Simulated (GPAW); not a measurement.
# Calculated records

```
! title: Optical response of BaO
! method: DFT, LDA, plane-wave PAW (GPAW data sets), scalar-relativistic, RPA, optical limit (and 2 further levels or steps)
! program: GPAW 26.7.0
! settings of one run: response mesh 16×16×16, line width 0.1 eV, local field cutoff 80 eV, cutoff 500 eV, RPA kernel
! cost: 3 runs, 2 min in all on 1 thread of Arm Neoverse V2, shared host (the runs of this entry)
! notes: The database entry behind the starting cell differs from later determinations by our own check (about 0.7 % short). In this version of GPAW the matrix elements of the optical limit are incomplete, which can lower ε − 1 by up to a tenth where first-row anions or d states rule, and shift it by more in d metals. Excitons and phonon-assisted transitions are missing; LDA gaps are as a rule too small, which pulls the onset down and ε∞ up. Distinct maxima of Im ε, read by a parabola through the highest points, lie at 6.46 eV (4.6), 7.70 eV (6.0), 8.68 eV (4.1) and 9.08 eV (3.8). Spin-orbit coupling is left out although heavy atoms are present.
! electronic dielectric constant ε∞, mean over x, y and z (by symmetry where fewer were run) (RPA): 4.18
! main peak of Im epsilon, first axis: 7.70 eV
CELL_PARAMETERS angstrom
0.00000 2.75000 2.75000
2.75000 0.00000 2.75000
2.75000 2.75000 0.00000
ATOMIC_POSITIONS crystal
Ba 0.00000 0.00000 0.00000
O 0.50000 0.50000 0.50000
```

[Machine, clock and banner lines and Python warnings are left out of the logs.]

[Logs are printed without paths, hosts, clocks, repeated set-up lines and the standing remarks that a program may print on its own settings, such as how far it seeks lower states.]

[Hosts, paths, dates, database ids (printed as entryN), source tags and the programs' standing remarks are cut or masked in the printed files.]
